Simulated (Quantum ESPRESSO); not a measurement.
# TePb (Fm-3m): modes at Γ and the response to a field

Aim: the zone-centre modes of TePb (Fm-3m).

Program: Quantum ESPRESSO 7.5. Level of theory: DFT LDA, scalar-relativistic, plane waves, PseudoDojo norm-conserving pseudopotentials. Results are calculated unless marked as measured.

**What experiment says.**

“Correlated local dipoles in PbTe” (2017, arxiv:1709.02863) reports for PbTe, rocksalt, by single-crystal x-ray diffraction (melt-grown single-crystal fragment, about 42 um across, 125 K): lattice constant a (cubic lattice constant a at 125 K) 6.4397 ± 0.0001 Å.

“Lattice Properties of PbX (X = S, Se, Te): Experimental Studies and ab initio Calculations Including Spin-Orbit Effects” (2008, arxiv:0808.3152) quotes from earlier work for PbTe, rock salt (bulk crystal, 5 K): infrared mode (TO at Gamma) 18 cm⁻¹ [soft, strongly anharmonic mode near a ferroelectric instability].

This is a report of a sequence of runs, with most program output left out.

## (1) Starting point

Symmetry: Fm-3m, No. 225, cubic system. Conventional cell: a = 6.462 Å, b = 6.462 Å, c = 6.462 Å, α = 90.00°, β = 90.00°, γ = 90.00°. Nearest to Te lie 6 Pb at 3.23 Å. Nearest to Pb lie 6 Te at 3.23 Å. Farther neighbours and most contacts between anions are not listed.

Structure file:

```cif
data_structure
_symmetry_space_group_name_H-M 'Fm-3m'
_symmetry_Int_Tables_number 225
_cell_length_a 6.4620
_cell_length_b 6.4620
_cell_length_c 6.4620
_cell_angle_alpha 90.000
_cell_angle_beta 90.000
_cell_angle_gamma 90.000
_cell_volume 269.84
loop_
_atom_site_label
_atom_site_type_symbol
_atom_site_symmetry_multiplicity
_atom_site_Wyckoff_symbol
_atom_site_fract_x
_atom_site_fract_y
_atom_site_fract_z
_atom_site_occupancy
Te1 Te 4 b 0.00000 0.50000 0.00000 1
Pb1 Pb 4 a 0.00000 0.00000 0.00000 1
```

## (2) A first look

Before anything dear is run, a loose run with smearing shows whether this is a metal and how far the cell is from rest.

probe.in reads:

```
&CONTROL
  calculation = 'scf'
  prefix      = 'x'
  outdir      = './tmp'
  pseudo_dir  = './pseudo'
  tprnfor     = .true.
  tstress     = .true.
  verbosity   = 'high'
/
&SYSTEM
  ibrav       = 2
  celldm(1)   = 12.21141022
  nat         = 2
  ntyp        = 2
  ecutwfc     = 90.0
  occupations = 'smearing'
  smearing    = 'gaussian'
  degauss     = 0.01
/
&ELECTRONS
  conv_thr         = 1.0d-07
  mixing_beta      = 0.7
  electron_maxstep = 100
/
ATOMIC_SPECIES
 Te    127.6000  Te.upf
 Pb    207.2000  Pb.upf
ATOMIC_POSITIONS crystal
 Te     0.500000000   0.500000000   0.500000000
 Pb     0.000000000   0.000000000   0.000000000
K_POINTS automatic
 6 6 6 0 0 0
```

On the command line:

```bash
$ OMP_NUM_THREADS=1 mpirun -n 4 pw.x -nk 4 -in probe.in > probe.out
```

Run time: 16 s. Hardware: 4 MPI ranks of Arm Neoverse N1, shared host; 63 s of CPU time.

Numbers from this step:

```
volume per atom   : 33.73 Å³
pressure          : -1.698 GPa
gap on the k-mesh : 0.6554 eV
```

A gap of 0.66 eV opens on this mesh, so the crystal is taken as an insulator; the start stands at -1.7 GPa.

## (3) Relaxation

The relaxation runs at a cutoff a fifth above that of the response, since stress converges more slowly with the basis than frequencies do. Forces and stress are brought to rest with tight thresholds.

relax.in reads:

```
&CONTROL
  calculation   = 'vc-relax'
  prefix        = 'x'
  outdir        = './tmp'
  pseudo_dir    = './pseudo'
  tprnfor       = .true.
  tstress       = .true.
  forc_conv_thr = 2.0d-05
  etot_conv_thr = 1.0d-07
  nstep         = 40
/
&SYSTEM
  ibrav       = 2
  celldm(1)   = 12.21141022
  nat         = 2
  ntyp        = 2
  ecutwfc     = 108
  occupations = 'fixed'
  nbnd        = 17
/
&ELECTRONS
  conv_thr         = 1.0d-11
  mixing_beta      = 0.7
  electron_maxstep = 100
/
&IONS
/
&CELL
  press_conv_thr = 0.2
/
ATOMIC_SPECIES
 Te    127.6000  Te.upf
 Pb    207.2000  Pb.upf
ATOMIC_POSITIONS crystal
 Te     0.500000000   0.500000000   0.500000000
 Pb     0.000000000   0.000000000   0.000000000
K_POINTS automatic
 8 8 8 0 0 0
```

On the command line:

```bash
$ OMP_NUM_THREADS=1 mpirun -n 4 pw.x -nk 4 -in relax.in > relax.out
```

The job ended after 4 min (4 MPI ranks; 16 min of CPU time).

Step by step:

```tsv
step	energy less that of the first step (eV)	largest force (eV/Å)	pressure (GPa)	volume (Å³)
1	0.0000	0.0000	-1.71	67.46
2	-0.0056	0.0000	-1.35	66.87
3	-0.0114	0.0000	-0.77	66.00
4	-0.0140	0.0000	0.04	64.88
5	-0.0140	0.0000	0.00	64.94
6	-0.0140	0.0000	0.00	64.94
7	-0.0138	0.0000	0.00	64.94
```

```tsv
conventional cell, symmetrised	before	after	change
a (Å)	6.462	6.380	-1.3 %
b (Å)	6.462	6.380	-1.3 %
c (Å)	6.462	6.380	-1.3 %
volume (Å³/atom)	33.73	32.47	-3.7 %
```

Final coordinates:

```xyz
2
Lattice="-3.1902 0.0000 3.1902 0.0000 3.1902 3.1902 -3.1902 3.1902 0.0000" Properties=species:S:1:pos:R:3 pbc="T T T"
Te   -3.1902    3.1902    3.1902
Pb    0.0000    0.0000    0.0000
```

The last row of the table of steps is pw.x's closing run on a basis chosen anew for the final cell, so its energy can jump.

Read from the output:

```yaml
volume_per_atom: 32.47 Å³
pressure: -0.003000 GPa
gap_on_the_k_mesh: 0.5757 eV
```

The volume changes by -3.7 % from the cell with which this run began.

## (4) Ground state

The response is built on this ground state, so it is converged far tighter than an energy would need. With a gap, occupations are fixed, which also allows the response to an electric field.

scf.in reads:

```
&CONTROL
  calculation = 'scf'
  prefix      = 'x'
  outdir      = './tmp'
  pseudo_dir  = './pseudo'
  tprnfor     = .true.
  tstress     = .true.
/
&SYSTEM
  ibrav       = 2
  celldm(1)   = 12.05728417
  nat         = 2
  ntyp        = 2
  ecutwfc     = 90.0
  occupations = 'fixed'
  nbnd        = 17
/
&ELECTRONS
  conv_thr         = 1.0d-12
  mixing_beta      = 0.7
  electron_maxstep = 100
/
ATOMIC_SPECIES
 Te    127.6000  Te.upf
 Pb    207.2000  Pb.upf
ATOMIC_POSITIONS crystal
 Te     0.500000000   0.500000000   0.500000000
 Pb     0.000000000   0.000000000   0.000000000
K_POINTS automatic
 8 8 8 0 0 0
```

On the command line:

```bash
$ OMP_NUM_THREADS=1 mpirun -n 4 pw.x -nk 4 -in scf.in > scf.out
```

Wall time 50 s (4 MPI ranks).

Numbers from this step:

* pressure: 0.006000 GPa
* gap on the k-mesh: 0.5756 eV

The cell stands at 0.0060 GPa, close enough for phonons.

## (5) Zone-centre response

At q = 0 one unit cell holds all displacements; symmetry groups them into irreducible representations that are solved one by one. The response to a field gives ε∞ and the Born charges, which polar modes need.

ph.in reads:

```
phonons
&INPUTPH
  prefix = 'x'
  outdir = './tmp'
  fildyn = 'g.dyn'
  tr2_ph = 1.0d-18
  epsil  = .true.
/
0.000000000000 0.000000000000 0.000000000000
```

On the command line:

```bash
$ OMP_NUM_THREADS=1 mpirun -n 4 ph.x -nk 4 -in ph.in > ph.out
```

It took 22 min on 4 MPI ranks.

Numbers from this step:

| Quantity | Value |
| --- | --- |
| miss of the charge sum rule | 0.05517 e |
| largest acoustic frequency at the zone centre before the sum rule | 0.92 cm⁻¹ |
| highest optical zone-centre mode (no LO-TO term) | 44.84 cm⁻¹ |
| lowest optical zone-centre mode | 44.84 cm⁻¹ |
| mean high-frequency dielectric constant | 34.58 |
| largest Born charge in size (third of the trace) | 5.901 e |

Born charge (rows field, columns displacement), before the sum rule (e), principal values of the symmetric part by kind of site:

```tsv
atom	atoms with these values	low	middle	high	mean
Te1	1	-5.90	-5.90	-5.90	-5.90
Pb2	1	5.85	5.85	5.85	5.85
```

In full for Te1:

```
-5.90  0.00  0.00
 0.00 -5.90  0.00
 0.00  0.00 -5.90
```

High-frequency dielectric tensor:

```
34.58  0.00  0.00
 0.00 34.58  0.00
 0.00  0.00 34.58
```

The acoustic modes at Γ come out as far as 0.9 cm⁻¹ from zero, where they should vanish, a small numerical error; the Born charges miss their sum rule by 0.055 e, too much: mesh or cutoff is short for the field response.

## (6) Modes with the sum rule

A rigid shift of the crystal must cost nothing, but grids and finite bases break this; the acoustic sum rule is imposed before the matrix is diagonalised again. With Born charges the intensities follow, and the static dielectric tensor.

dynmat.in reads:

```
&INPUT
  fildyn = 'g.dyn'
  asr    = 'simple'
  fileig = 'dynmat.eig'
  lperm  = .true.
/
```

On the command line:

```bash
$ dynmat.x -in dynmat.in > dynmat.out
```

Run time: 0.5 s. Hardware: 1 thread.

Read from the output:

| Quantity | Value |
| --- | --- |
| highest optical zone-centre mode (no LO-TO term) | 44.82 cm⁻¹ |
| lowest optical zone-centre mode | 44.82 cm⁻¹ |
| mean static dielectric constant | 199.4 |

Unit eigenvectors of the mass-weighted matrix after the sum rule; no LO-TO term. The modes at Γ (shares of kinetic energy by element, %):

```tsv
mode	frequency (cm⁻¹)	symmetry	Te %	Pb %
1	0.0	acoustic	38	62
2	0.0	acoustic	38	62
3	0.0	acoustic	38	62
4	44.8	T1u	62	38
5	44.8	T1u	62	38
6	44.8	T1u	62	38
```

Displacements in mode 5 (44.8 cm⁻¹), the largest set to 1:
```
Te1  0.00  0.00  1.00
Pb2  0.00  0.00 -0.62
```

Degenerate modes summed, no LO-TO term. Infrared lines, with heights relative to the strongest:

```tsv
position (cm⁻¹)	lines merged	label	IR intensity, relative
45	3	T1u	100
```

Static dielectric tensor (ions relaxed, fixed cell):

```
199.4   0.0   0.0
  0.0 199.4   0.0
  0.0   0.0 199.4
```

The rule moves no optical mode by more than 0.1 cm⁻¹.

## (7) The LO-TO splitting (1 0 0)

A longitudinal polar mode sets up a macroscopic field that stiffens it; the term hangs on the direction from which q goes to zero.

dynmat.in reads:

```
&INPUT
  fildyn = 'g.dyn'
  asr    = 'simple'
  fileig = 'dynmat.eig'
  q(1)   = 1.0
  q(2)   = 0.0
  q(3)   = 0.0
/
```

On the command line:

```bash
$ dynmat.x -in dynmat.in > dynmat.out
```

Run time: 0.49 s. Hardware: 1 thread.

This step gave:

```
highest mode moved by the LO-TO term : 107.6 cm⁻¹
```

Zone-centre frequencies as printed; negative means imaginary. Modes:

```tsv
mode	frequency (cm⁻¹)
1	0
2	0
3	0
4	44.82
5	44.82
6	107.6
```

The field moves one mode, from 45 to 108 cm⁻¹; the others stay.

## (8) Ground state, volume × 0.94

Bonds stiffen under compression, so frequencies follow the volume; the atoms are not relaxed anew.

Edit scf.in of step 4 so:

```diff
@@ -10,3 +10,3 @@
   ibrav       = 2
-  celldm(1)   = 12.05728417
+  celldm(1)   = 11.81114809
   nat         = 2
```

On the command line:

```bash
$ OMP_NUM_THREADS=1 mpirun -n 4 pw.x -nk 4 -in scf.in > scf.out
```

Elapsed: 45 s, on 4 MPI ranks.

Numbers from this step:

- volume per atom: 30.52 Å³
- pressure: 3.495 GPa
- gap on the k-mesh: 0.4256 eV

## (9) Zone-centre response, volume × 0.94

It starts from a fresh copy of the ground state of step 8.

Edit ph.in of step 5 so:

```diff
@@ -4,3 +4,3 @@
   outdir = './tmp'
-  fildyn = 'g.dyn'
+  fildyn = 's.dyn'
   tr2_ph = 1.0d-18
```

On the command line:

```bash
$ OMP_NUM_THREADS=1 mpirun -n 4 ph.x -nk 4 -in ph.in > ph.out
```

Elapsed: 2 min, on 4 MPI ranks.

The run was cut off at its time limit.

## (10) Ground state, volume × 0.97

Edit scf.in of step 8 so:

```diff
@@ -10,3 +10,3 @@
   ibrav       = 2
-  celldm(1)   = 11.81114809
+  celldm(1)   = 11.9354851
   nat         = 2
```

On the command line:

```bash
$ OMP_NUM_THREADS=1 mpirun -n 4 pw.x -nk 4 -in scf.in > scf.out
```

Run time: 47 s. Hardware: 4 MPI ranks; 3.1 min of CPU time.

Read from the output:

```yaml
volume_per_atom: 31.49 Å³
pressure: 1.605 GPa
gap_on_the_k_mesh: 0.5048 eV
```

## (11) Zone-centre response, volume × 0.97

It starts from a fresh copy of the ground state of step 10.

ph.in is that of step 9.

On the command line:

```bash
$ OMP_NUM_THREADS=1 mpirun -n 4 ph.x -nk 4 -in ph.in > ph.out
```

Wall time 1.9 min (4 MPI ranks).

The run was cut off at its time limit.

## (12) Ground state, volume × 1.03

Edit scf.in of step 10 so:

```diff
@@ -10,3 +10,3 @@
   ibrav       = 2
-  celldm(1)   = 11.9354851
+  celldm(1)   = 12.17667099
   nat         = 2
```

On the command line:

```bash
$ OMP_NUM_THREADS=1 mpirun -n 4 pw.x -nk 4 -in scf.in > scf.out
```

Wall time 50 s (4 MPI ranks); 3.3 min of CPU time.

This step gave:

```yaml
volume_per_atom: 33.44 Å³
pressure: -1.348 GPa
gap_on_the_k_mesh: 0.6385 eV
```

## (13) Linear response at Γ, volume × 1.03

It starts from a fresh copy of the ground state of step 12.

ph.in is that of step 11.

On the command line:

```bash
$ OMP_NUM_THREADS=1 mpirun -n 4 ph.x -nk 4 -in ph.in > ph.out
```

Run time: 1.8 min. Hardware: 4 MPI ranks.

The run was cut off at its time limit.

## (14) Ground state, volume × 1.06

Edit scf.in of step 12 so:

```diff
@@ -10,3 +10,3 @@
   ibrav       = 2
-  celldm(1)   = 12.17667099
+  celldm(1)   = 12.29376155
   nat         = 2
```

On the command line:

```bash
$ OMP_NUM_THREADS=1 mpirun -n 4 pw.x -nk 4 -in scf.in > scf.out
```

Elapsed: 39 s, on 4 MPI ranks.

The estimated accuracy by cycle runs 4e-01, 2e-01, 2e-03, ..., 1e-07, 7e-09, 3e-09 eV.

The run was cut off at its time limit.

## (15) Outcome

```
space group after relaxation                                                            : Fm-3m
volume per atom                                                                         : 32.5 Å³
gap on the k-mesh                                                                       : 0.576 eV
highest optical zone-centre mode (no LO-TO term)                                        : 44.8 cm⁻¹
highest mode moved by the LO-TO term (probably not converged in the k mesh)             : 107.6 cm⁻¹
mean high-frequency dielectric constant (probably not converged in the k mesh)          : 34.6
largest Born charge in size (third of the trace) (probably not converged in the k mesh) : 5.90 e
mean static dielectric constant (probably not converged in the k mesh)                  : 199.4
imaginary optical modes at the zone centre (no q mesh in this session)                  : none
```

In words: At the LDA level the optical modes of TePb (Fm-3m) at the zone centre (no LO-TO term) lie at 45 cm⁻¹. Along the directions run, the highest mode that the macroscopic field moves lies at 108 cm⁻¹. Lattice motion raises the mean dielectric constant from 34.58 to 199.4. The Born charges miss their sum rule by 0.055 e, a sign that the k mesh or the cutoff is short for the field response. ε∞, the Born charges and what follows from them are probably not converged in the k mesh. The Lyddane-Sachs-Teller relation holds: (ωLO/ωTO)² is 5.77 and ε₀/ε∞ is 5.77. These are harmonic frequencies at zero temperature: anharmonic shifts and linewidths and thermal expansion are left out. Spin-orbit coupling is left out, which can matter for the heavy elements here.

Computed beside measured:

| quantity | measured | LDA PseudoDojo norm-conserving, Quantum ESPRESSO |
| --- | --- | --- |
| lattice constant a (Å) | 6.4397 | 6.380 (-0.9 %) |
| infrared mode, TO at Gamma (cm⁻¹) | 18 | 45 (+148.9 %) |

Measured values from arxiv:1709.02863 (2017) and arxiv:0808.3152 (2008).

**Verdict.** The lattice constant a is off by -0.9 %: fair agreement. The infrared mode is off by +148.9 %: a clear miss. The grades are ours: good and fair within 0.7 and 1.5 % for the lattice constant a and 3 and 7 % for the infrared mode. Zero-point motion and thermal expansion (measured at up to 125 K) are not in the computed lattice constants and infrared mode. Limits of convergence are named above.

[Host names and launcher messages were left out of these logs when they were recorded.]

[Logs are printed without paths, hosts, clocks, repeated set-up lines and the standing remarks that a program may print on its own settings, such as how far it seeks lower states.]

[Hosts, paths, dates, database ids (printed as entryN), source tags and the programs' standing remarks are cut or masked in the printed files.]
